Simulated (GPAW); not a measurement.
# Core-hole calculation of the Na K edge in NaYS2 (R-3m), part 2 of 3

Aim: the dependence of the Na K near-edge features of NaYS2 (R-3m) on volume.

GPAW 26.7.0; X-ray absorption from dipole matrix elements to empty bands, plane-wave PAW LDA.

So far. Step 2 (The field without a hole): The mesh shows a gap of 2.16 eV, so the hole is first treated in a charged cell, without the excited electron.

## (4) Spectrum with FCH, Na atom 4

The holes are 6.9 Å apart. In GPAW the data set carries the hole's charge, so charge=0 means a charged cell and charge=-1 a neutral one. The excited electron is left out and a uniform background balances the charge. After the field has converged, empty bands are computed with the density fixed and the dipole matrix elements are summed.

The absorber has 6 S at 2.91 Å (octahedral, site symmetry -3m).

Contents of xas.py:

```python
import numpy as np
from ase import Atoms
from ase.parallel import parprint, paropen
from gpaw import GPAW, PW, FermiDirac, Mixer, MixerDif, setup_paths
from gpaw.test import gen
setup_paths.insert(0, '.')
gen('Na', name='fch1s', xcname='LDA', corehole=(1, 0, 1), write_xml=True)
from gpaw.mpi import world
world.barrier()

atoms = Atoms('Y3S6Na3',
    cell=[[0, 6.85961402, 0],
     [5.9406, 3.42980701, 0],
     [-1.9802, -1.143269, -6.62233333]],
    scaled_positions=[[0, 0.5, 0.5],
     [0.33333333, 0.83333333, 0.5],
     [0.66666667, 0.16666667, 0.5],
     [0, 0.2426, 0.7278],
     [0.33333333, 0.57593333, 0.7278],
     [0.66666667, 0.90926667, 0.7278],
     [0, 0.7574, 0.2722],
     [0.33333333, 0.09073333, 0.2722],
     [0.66666667, 0.42406667, 0.2722],
     [0, 0, 0],
     [0.33333333, 0.33333333, 0],
     [0.66666667, 0.66666667, 0]],
    pbc=True)
atoms.calc = calc = GPAW(legacy_gpaw=True, mode=PW(500), xc='LDA', setups={9: 'fch1s'},
    kpts={'size': (2, 2, 2), 'gamma': True}, occupations=FermiDirac(0.02),
    charge=0, mixer=Mixer(0.1, 5, 50), maxiter=150,
    convergence={'density': 0.0001}, txt='scf.txt')
energy = atoms.get_potential_energy() + calc.get_reference_energy()
ef = calc.get_fermi_level()
out = dict(energy=energy, fermi=ef, forces=atoms.get_forces().tolist())
parprint(f'all-electron energy {energy:.4f} eV, Fermi level {ef:.4f} eV')
ev = np.array([[calc.get_eigenvalues(k, s) for k in range(len(calc.get_ibz_k_points()))] for s in range(calc.get_number_of_spins())])
out['homo'], out['lumo'], out['counts'] = ev[ev < ef].max(), ev[ev > ef].min(), sorted(set((ev < ef).sum((0, 2)).tolist()))
out['filled'] = (ev[:, 0] < ef).sum(1).tolist()

from ase.units import Ha
from gpaw.xas import dipole_matrix_elements
nb = int(calc.get_number_of_electrons() / 2) + 178
top, nb = nb, nb + 8 + nb // 12
nscf = calc.fixed_density(kpts={'size': (3, 3, 3), 'gamma': True}, nbands=nb,
    convergence={'bands': top, 'eigenstates': 1e-5}, maxiter=60, txt='nscf.txt')
cell = atoms.cell.array
ops = [cell.T @ U.T @ np.linalg.inv(cell.T) for U in nscf.wfs.kd.symmetry.op_scc]
filled = [45]  # bands filled in the ground state, by spin
E = np.arange(-6, 34, 0.1)
fwhm = np.interp(E, [4, 25], [0.9, 3.5])
Y, X, zero, highest = 0, 0, 1e9, 1e9
for spin in range(nscf.get_number_of_spins()):
    wfs = nscf.wfs
    A = dipole_matrix_elements(wfs.setups[9])
    eps = np.zeros((wfs.kd.nibzkpts, nb))
    d = np.zeros((3, A.shape[1], wfs.kd.nibzkpts, nb), complex)
    for kpt in wfs.kpt_u:
        if kpt.s == spin and 9 in kpt.P_ani:
            eps[kpt.k] = kpt.eps_n * Ha
            d[:, :, kpt.k] = (kpt.weight * wfs.nspins / 2) ** 0.5 * np.inner(A, kpt.P_ani[9])
    world.sum(eps)
    world.sum(d)
    T = np.einsum('amkn,bmkn->abkn', d, d.conj()).real
    T = sum(np.einsum('ai,ijkn,bj->abkn', R, T, R) for R in ops) / len(ops)
    empty = np.ones_like(eps, bool) & (np.arange(nb) >= filled[spin])
    zero, highest = min(zero, eps[empty].min()), min(highest, eps[:, top - 1].min())
    lines = [(eps, T, empty)] if spin == 0 else lines + [(eps, T, empty)]
for eps, T, empty in lines:
    f = np.einsum('aakn->akn', T).reshape(3, -1)
    x = eps.ravel() - zero
    w = np.interp(x, E, fwhm) / 2.35482
    g = np.exp(-0.5 * ((E[:, None] - x) / w) ** 2) / (w * (2 * np.pi) ** 0.5)
    Y = Y + (f * empty.ravel()) @ g.T
    X = X + (f * ~empty.ravel()) @ g.T
out.update(E=E.round(2).tolist(), xas=Y.tolist(), xes=X.tolist(), zero=zero, valid=highest - zero, nk=len(eps), nb=nb)
for i in range(0, len(E), 10):
    parprint(f'{E[i]:7.2f}', *(f'{v:10.3e}' for v in Y[:, i]))
import json
with paropen('out.json', 'w') as f:
    json.dump(out, f)
```

On the command line:

```sh
OMP_NUM_THREADS=1 mpirun -n 2 gpaw python xas.py
```

Numbers of over 12 decimals in the logs are rounded to 6 here.

Output:

```text
Input parameters:
  convergence: {density: 0.0001}
  kpts: {gamma: True,
         size: (2, 2, 2)}
  maxiter: 150
  mixer: {backend: pulay,
          beta: 0.1,
          method: separate,
          nmaxold: 5,
          weight: 50}
  mode: {ecut: 500.0,
         name: pw}
  occupations: {fixmagmom: False,
                name: fermi-dirac,
                width: 0.02}
  setups: {9: fch1s}

Initialize ...

[... PAW data sets ...]

Reference energy: -353023.580083  # eV

Spin-paired calculation

[... convergence settings ...]
Symmetries present (total): 2
  [... symmetry matrices ...]

8 k-points: 2 x 2 x 2 Monkhorst-Pack grid + [1/4,1/4,1/4]
8 k-points in the irreducible part of the Brillouin zone
       k-points in crystal coordinates                weights
   0:     0.00000000    0.00000000    0.00000000          1/8
   1:     0.00000000    0.00000000    0.50000000          1/8
   2:     0.00000000    0.50000000    0.00000000          1/8
   3:     0.00000000    0.50000000    0.50000000          1/8
   4:     0.50000000    0.00000000    0.00000000          1/8
   5:     0.50000000    0.00000000    0.50000000          1/8
   6:     0.50000000    0.50000000    0.00000000          1/8
   7:     0.50000000    0.50000000    0.50000000          1/8

Wave functions: Plane wave expansion
  Cutoff energy: 500.000 eV
  Number of coefficients (min, max): 6826, 6891
  Pulay-stress correction: 0.000000 eV/Ang^3 (de/decut=0.000000)
  Using FFTW library
  Wavefunction extrapolation:
    Improved wavefunction reuse through dual PAW basis

Occupation numbers: Fermi-Dirac:
  width: 0.0200  # eV

Eigensolver
   Davidson(niter=2)

Densities:
  Coarse grid: 36*36*40 grid
  Fine grid: 72*72*80 grid
  Total Charge: 1.000000

Density mixing:
  Method: separate
  Backend: pulay
  Linear mixing parameter: 0.1
  old densities: 5
  Width of damping distribution: 1.1
  Damping of long wavelength oscillations: 50

[... Hamiltonian set-up ...]
Number of atoms: 12
Number of atomic orbitals: 84
Number of bands in calculation: 58
Number of valence electrons: 90
Bands to converge: occupied

... initialized

Initializing position-dependent things.

Density initialized from atomic densities
Creating initial wave functions:
  58 bands from LCAO basis set

                      Na

              Na
                S
       Na
         SY        SY
                      S

             YS

       S

Atomic positions and initial magnetic moments

Positions:
   0 Y      1.980200    1.143269   -3.311167    ( 0.0000,  0.0000,  0.0000)
   1 Y      3.960400    4.573076   -3.311167    ( 0.0000,  0.0000,  0.0000)
   2 Y      0.000000    4.573076   -3.311167    ( 0.0000,  0.0000,  0.0000)
   3 S      0.000000    0.000000   -4.819734    ( 0.0000,  0.0000,  0.0000)
   4 S      1.980200    3.429807   -4.819734    ( 0.0000,  0.0000,  0.0000)
   5 S      3.960400    6.859614   -4.819734    ( 0.0000,  0.0000,  0.0000)
   6 S      3.960400    2.286538   -1.802599    ( 0.0000,  0.0000,  0.0000)
   7 S     -0.000000    2.286538   -1.802599    ( 0.0000,  0.0000,  0.0000)
   8 S      1.980200    5.716345   -1.802599    ( 0.0000,  0.0000,  0.0000)
   9 Na     0.000000    0.000000    0.000000    ( 0.0000,  0.0000,  0.0000)
  10 Na     1.980200    3.429807    0.000000    ( 0.0000,  0.0000,  0.0000)
  11 Na     3.960400    6.859614    0.000000    ( 0.0000,  0.0000,  0.0000)

Unit cell:
           periodic     x           y           z      points  spacing
  1. axis:    yes    0.000000    6.859614    0.000000    36     0.1650
  2. axis:    yes    5.940600    3.429807    0.000000    36     0.1581
  3. axis:    yes   -1.980200   -1.143269   -6.622333    40     0.1656

  Lengths:   6.859614   6.859614   7.005966
  Angles:  109.048605  99.391818  60.000000

Effective grid spacing dv^(1/3) = 0.1733

iter:   1   -87.496431
iter:   2   -85.982024   -1.34  -1.10
iter:   3   -84.389785   -0.75  -1.19
iter:   4   -84.354495   -2.26  -1.46
iter:   5   -84.343579   -1.91  -1.52
iter:   6   -84.436042   -1.73  -1.92
iter:   7   -84.307774   -2.39  -1.93
iter:   8   -84.306556   -4.00  -2.64
iter:   9   -84.308032c  -3.82  -2.88
iter:  10   -84.305648c  -3.72  -2.78
iter:  11   -84.305600c  -5.35  -3.50
iter:  12   -84.305599c  -6.38  -3.66
iter:  13   -84.305595c  -6.34  -3.74
iter:  14   -84.305600c  -6.08  -3.85
iter:  15   -84.305601c  -5.82  -3.91
iter:  16   -84.305591c  -6.64  -3.96
iter:  17   -84.305591c  -7.16  -4.44c
iter:  18   -84.305591c  -7.84c -4.64c

Converged after 18 iterations.

Dipole moment: (0.000000, 0.000000, -0.000000) |e|*Ang

Energy contributions relative to reference atoms: (reference = -353023.580083)

Kinetic:        +21.510625
Potential:      -44.837110
External:        +0.000000
XC:             -60.541697
Entropy (-ST):   +0.000000
Local:           -0.437409
SIC:             +0.000000
--------------------------
Free energy:    -84.305591
Extrapolated:   -84.305591

Showing only first 2 kpts
 Kpt  Band  Eigenvalues  Occupancy
  0    43      3.64783    2.00000
  0    44      3.64954    2.00000
  0    45      6.50084    0.00000
  0    46      7.08395    0.00000

  1    43      3.53846    2.00000
  1    44      3.54028    2.00000
  1    45      7.11826    0.00000
[...]
Fermi level: 4.48277

Gap: 2.108 eV
Transition (v -> c):
  (s=0, k=0, n=44, [0.00, 0.00, 0.00]) -> (s=0, k=3, n=45, [0.00, 0.50, 0.50])
Direct/indirect transitions are different
Direct gap: 2.552 eV
Transition at: (s=0, k=3, n=44, [0.00, 0.50, 0.50])

Forces in eV/Ang:
  0 Y     0.00000    0.00000    0.00000
  1 Y     0.01007   -0.01744   -0.00000
  2 Y    -0.01007    0.01744    0.00000
  3 S    -0.42841   -0.24734   -0.24153
  4 S     0.43184   -0.24067   -0.23397
  5 S     0.00750    0.49432   -0.23397
  6 S     0.42841    0.24734    0.24153
  7 S    -0.00750   -0.49432    0.23397
  8 S    -0.43184    0.24067    0.23397
  9 Na    0.00000    0.00000    0.00000
 10 Na    0.00091   -0.00157   -0.00000
 11 Na   -0.00091    0.00157    0.00000
Scalar-relativistic atomic LDA calculation for Na (Sodium, Z=11)
Core hole in 1s state (1s occupation: 1.0)
450 radial gridpoints.
|------------------------------------------------|
|------------------------------------------------|
[... the atom generator's iteration count ...]

Energy contributions:
-------------------------
Kinetic:     +121.598735
XC:           -10.904363
Potential:   -232.518379
-------------------------
Total:       -121.824006

state      eigenvalue         ekin         rmax
-----------------------------------------------
1s^1.0 :   -41.898740    58.420191        0.092
2s^2.0 :    -3.051968     8.014323        0.573
2p^6.0 :    -2.078988     7.713186        0.480
3s^1.0 :    -0.412699     0.870779        2.410
3p^0.0 :    -0.267113     0.628259        2.891
-----------------------------------------------
(units: Bohr and Hartree)

Generating PAW setup
Kinetic energy of the core from tauc = 74.568592
Cutoffs:
rc(s)=2.270
rc(p)=2.300
rc(d)=2.340
rc(vbar)=2.330
rc(comp)=2.230
rc(nct)=2.340

Kinetic energy of the core states: 74.448837
Charge: 1.0
Core electrons: 3.0
Valence electrons: 7.0
Pseudo-core charge: 0.075315
Shape function alpha=2.011
Pseudo-electron charge 1.446913
state    eigenvalue         norm
--------------------------------
3s(1) :    -0.412699     1.033249
*s    :     0.587301
2p(6) :    -2.078988     0.056391
3p(0) :    -0.267113     0.997619
*d    :     0.000000
--------------------------------

Diagonalizing with gridspacing h=0.050

state   all-electron     PAW
-------------------------------
3s:      -0.412699    -0.412767
2p:      -2.078988    -2.079210
*d:                   -0.106617
*f:                   -0.023408
-------------------------------
all-electron energy -353107.8857 eV, Fermi level 4.4828 eV
[...]
31.00  5.839e-06  5.873e-06  5.763e-06
  32.00  5.643e-06  5.631e-06  5.642e-06
  33.00  5.558e-06  5.524e-06  5.544e-06
```

The job ended after 5.8 min (2 MPI ranks of Arm Neoverse V2, shared host; peak memory 0.66 GiB; 12 min of CPU time).

The Na K spectrum, Na atom 4, full core hole (charged cell) (energy from the lowest empty level; intensity scaled to a mean of 1 over the first 20 eV; polarised curves are means over the symmetry-equivalent atoms):

```csv
E (eV),isotropic,ε ⊥ c,ε ∥ c
-2.0,0.00,0.00,0.00
-1.4,0.00,0.00,0.00
-0.8,0.00,0.00,0.00
-0.2,0.00,0.00,0.00
0.4,0.02,0.03,0.01
1.0,0.11,0.14,0.05
1.6,0.31,0.41,0.11
2.2,0.89,0.94,0.81
2.8,1.96,1.69,2.49
3.4,2.59,2.73,2.29
4.0,1.91,2.10,1.53
4.6,1.63,1.65,1.60
5.2,1.42,1.27,1.73
5.8,1.45,1.36,1.63
6.4,1.41,1.43,1.36
7.0,1.37,1.27,1.57
7.6,1.24,1.09,1.54
8.2,1.07,1.00,1.20
8.8,0.91,0.95,0.82
9.4,0.91,1.04,0.64
10.0,0.93,1.08,0.63
10.6,0.93,1.01,0.78
11.2,0.94,0.96,0.91
11.8,0.91,0.92,0.90
12.4,0.85,0.86,0.85
13.0,0.81,0.82,0.80
13.6,0.78,0.81,0.71
14.2,0.75,0.80,0.65
14.8,0.76,0.79,0.70
15.4,0.82,0.80,0.85
16.0,0.85,0.77,1.02
16.6,0.84,0.71,1.09
17.2,0.79,0.66,1.07
17.8,0.75,0.64,0.98
18.4,0.73,0.67,0.87
19.0,0.73,0.71,0.77
19.6,0.72,0.74,0.69
20.2,0.70,0.74,0.61
20.8,0.65,0.71,0.53
21.4,0.60,0.66,0.48
22.0,0.56,0.61,0.46
22.6,0.55,0.58,0.48
23.2,0.56,0.57,0.52
23.8,0.57,0.57,0.56
24.4,0.58,0.58,0.58
25.0,0.57,0.58,0.57
25.6,0.56,0.57,0.53
26.2,0.54,0.56,0.49
26.8,0.52,0.55,0.45
27.4,0.51,0.55,0.42
28.0,0.51,0.55,0.41
28.6,0.51,0.56,0.42
29.2,0.52,0.56,0.45
29.8,0.53,0.55,0.48
30.4,0.52,0.53,0.50
31.0,0.52,0.52,0.51
31.6,0.51,0.50,0.51
```

Main maxima below 24 eV (height): 3.3 eV (2.61) and 16.1 eV (0.86). A K edge sees empty p states on the absorber.

The hole costs E(hole) − E(ground) = 1070.49 eV, and the lowest empty level of the hole cell on the spectrum's mesh lies at 5.97 eV, which puts the zero at 1076.45 eV. One term is added: -11.92 eV, since the hole is spin-paired here and a spin-polarised one costs that much less in the free atom (computed apart). The photon energy is then 1064.53 eV. The tabulated edge of the element is 1070.8 eV. The functional and the charged cell's background leave an error in such absolute values: in the free atom LDA prices this hole 5.9 eV below PBE (computed apart), and PBE is itself good to a few eV.

## (5) Supercell without a hole, the energy reference

The cell changes for the next run, so it gets a reference energy of its own.

The cell differs from the one that the last finished run ended in (a 6.860 → 6.647 Å, b 6.860 → 6.647 Å, c 7.006 → 6.789 Å).

Contents of scf.py:

```python
import numpy as np
from ase import Atoms
from ase.parallel import parprint, paropen
from gpaw import GPAW, PW, FermiDirac, Mixer, MixerDif, setup_paths
from gpaw.test import gen
setup_paths.insert(0, '.')
gen('Na', name='nch1s', xcname='LDA', corehole=(1, 0, 0), write_xml=True)
from gpaw.mpi import world
world.barrier()

atoms = Atoms('Y3S6Na3',
    cell=[[0, 6.64732343, 0],
     [5.75675095, 3.32366171, 0],
     [-1.91891698, -1.10788724, -6.41738608]],
    scaled_positions=[[0, 0.5, 0.5],
     [0.33333333, 0.83333333, 0.5],
     [0.66666667, 0.16666667, 0.5],
     [0, 0.2426, 0.7278],
     [0.33333333, 0.57593333, 0.7278],
     [0.66666667, 0.90926667, 0.7278],
     [0, 0.7574, 0.2722],
     [0.33333333, 0.09073333, 0.2722],
     [0.66666667, 0.42406667, 0.2722],
     [0, 0, 0],
     [0.33333333, 0.33333333, 0],
     [0.66666667, 0.66666667, 0]],
    pbc=True)
atoms.calc = calc = GPAW(legacy_gpaw=True, mode=PW(500), xc='LDA', setups={9: 'nch1s'},
    kpts={'size': (2, 2, 2), 'gamma': True}, occupations=FermiDirac(0.02),
    charge=0, mixer=Mixer(0.1, 5, 50), maxiter=150,
    convergence={'density': 0.0001}, txt='scf.txt')
energy = atoms.get_potential_energy() + calc.get_reference_energy()
ef = calc.get_fermi_level()
out = dict(energy=energy, fermi=ef, forces=atoms.get_forces().tolist())
parprint(f'all-electron energy {energy:.4f} eV, Fermi level {ef:.4f} eV')
ev = np.array([[calc.get_eigenvalues(k, s) for k in range(len(calc.get_ibz_k_points()))] for s in range(calc.get_number_of_spins())])
out['homo'], out['lumo'], out['counts'] = ev[ev < ef].max(), ev[ev > ef].min(), sorted(set((ev < ef).sum((0, 2)).tolist()))
out['filled'] = (ev[:, 0] < ef).sum(1).tolist()
import json
with paropen('out.json', 'w') as f:
    json.dump(out, f)
```

On the command line:

```sh
OMP_NUM_THREADS=1 mpirun -n 2 gpaw python scf.py
```

Output:

```text
Input parameters:
  convergence: {density: 0.0001}
  kpts: {gamma: True,
         size: (2, 2, 2)}
  maxiter: 150
  mixer: {backend: pulay,
          beta: 0.1,
          method: separate,
          nmaxold: 5,
          weight: 50}
  mode: {ecut: 500.0,
         name: pw}
  occupations: {fixmagmom: False,
                name: fermi-dirac,
                width: 0.02}
  setups: {9: nch1s}

Initialize ...

[...]
3s(1) :    -0.103607     0.998378
*s    :     0.896393
2p(6) :    -1.059325     0.124958
3p(0) :    -0.028429     0.994890
*d    :     0.000000
--------------------------------

Diagonalizing with gridspacing h=0.050

state   all-electron     PAW
-------------------------------
3s:      -0.103607    -0.103618
2p:      -1.059325    -1.059594
*d:                    0.024976
*f:                    0.060628
-------------------------------
all-electron energy -354178.3904 eV, Fermi level 4.8910 eV
[key lines of the parts left out:]
Converged after 14 iterations.
Dipole moment: (-0.000000, -0.000000, -0.000000) |e|*Ang
Free energy:    -71.101789
Fermi level: 4.89096
```

Elapsed: 33 s, on 2 MPI ranks; peak memory 0.32 GiB.

Reference energy: -354178.390 eV with the cores included.

## (6) Spectrum with FCH, Na atom 4

Shorter bonds are expected to push antibonding states and scattering resonances up, and longer ones down; the cell is scaled to test that.

Changed against the first core-hole run: volume scale from 1 to 0.91.

xas.py: that of step 4 with these lines changed.

```diff
@@ -11,5 +11,5 @@
 atoms = Atoms('Y3S6Na3',
-    cell=[[0, 6.85961402, 0],
-     [5.9406, 3.42980701, 0],
-     [-1.9802, -1.143269, -6.62233333]],
+    cell=[[0, 6.64732343, 0],
+     [5.75675095, 3.32366171, 0],
+     [-1.91891698, -1.10788724, -6.41738608]],
     scaled_positions=[[0, 0.5, 0.5],
@@ -41,3 +41,3 @@
 from gpaw.xas import dipole_matrix_elements
-nb = int(calc.get_number_of_electrons() / 2) + 178
+nb = int(calc.get_number_of_electrons() / 2) + 164
 top, nb = nb, nb + 8 + nb // 12
```

On the command line:

```sh
OMP_NUM_THREADS=1 mpirun -n 2 gpaw python xas.py
```

Output:

```text
Input parameters:
  convergence: {density: 0.0001}
  kpts: {gamma: True,
         size: (2, 2, 2)}
  maxiter: 150
  mixer: {backend: pulay,
          beta: 0.1,
          method: separate,
          nmaxold: 5,
          weight: 50}
  mode: {ecut: 500.0,
         name: pw}
  occupations: {fixmagmom: False,
                name: fermi-dirac,
                width: 0.02}
  setups: {9: fch1s}

Initialize ...

[...]
*d    :     0.000000
--------------------------------

Diagonalizing with gridspacing h=0.050

state   all-electron     PAW
-------------------------------
3s:      -0.412699    -0.412767
2p:      -2.078988    -2.079210
*d:                   -0.106617
*f:                   -0.023408
-------------------------------
all-electron energy -353108.9733 eV, Fermi level 5.2956 eV
[...]
32.00  5.905e-06  5.940e-06  5.038e-06
  33.00  5.678e-06  5.715e-06  5.408e-06
[key lines of the parts left out:]
Converged after 17 iterations.
Dipole moment: (-0.000000, -0.000000, -0.000000) |e|*Ang
Free energy:    -85.393179
Fermi level: 5.29564
```

Elapsed: 4.9 min, on 2 MPI ranks; peak memory 0.6 GiB.

```
E (eV)  first run  this run
  -2.0       0.00      0.00
  -1.0       0.00      0.00
   0.0       0.01      0.01
   1.0       0.11      0.07
   2.0       0.65      0.38
   3.0       2.33      1.52
   4.0       1.91      2.47
   5.0       1.45      1.74
   6.0       1.43      1.25
   7.0       1.37      1.21
   8.0       1.14      1.20
   9.0       0.89      1.06
  10.0       0.93      0.97
  11.0       0.94      1.00
  12.0       0.89      1.00
  13.0       0.81      0.88
  14.0       0.75      0.82
  15.0       0.78      0.78
  16.0       0.85      0.81
  17.0       0.81      0.89
  18.0       0.74      0.83
  19.0       0.73      0.73
  20.0       0.71      0.69
  21.0       0.63      0.68
  22.0       0.56      0.64
  23.0       0.55      0.56
  24.0       0.57      0.52
  25.0       0.57      0.52
  26.0       0.54      0.54
  27.0       0.51      0.54
  28.0       0.51      0.51
  29.0       0.52      0.48
  30.0       0.53      0.47
  31.0       0.52      0.49
  32.0       0.50      0.50
```

Against the first run the r.m.s. difference is 18 %. A shift of +0.4 eV leaves 7 %. The highest intensity below 16 eV goes from 3.3 eV (2.61) to 3.8 eV (2.58).

The photon energy of the zero moves by -0.34 eV.

(Part 2 of 3 ends here.)

[Banner, clock and machine lines of the logs are left out without a mark of their own.]

[Logs are printed without paths, hosts, clocks, repeated set-up lines and the standing remarks that a program may print on its own settings, such as how far it seeks lower states.]

[Hosts, paths, dates, database ids (printed as entryN), source tags and the programs' standing remarks are cut or masked in the printed files.]

[Lists of maxima count a maximum above −3 eV only where it reaches 4 % of the highest in the window and stands out from its surroundings by 2 % of it (1.5 % where it reaches 55 %); shoulders and weaker maxima are passed over, and of the rest the first, up to two pre-edge ones and the few strongest are named.]
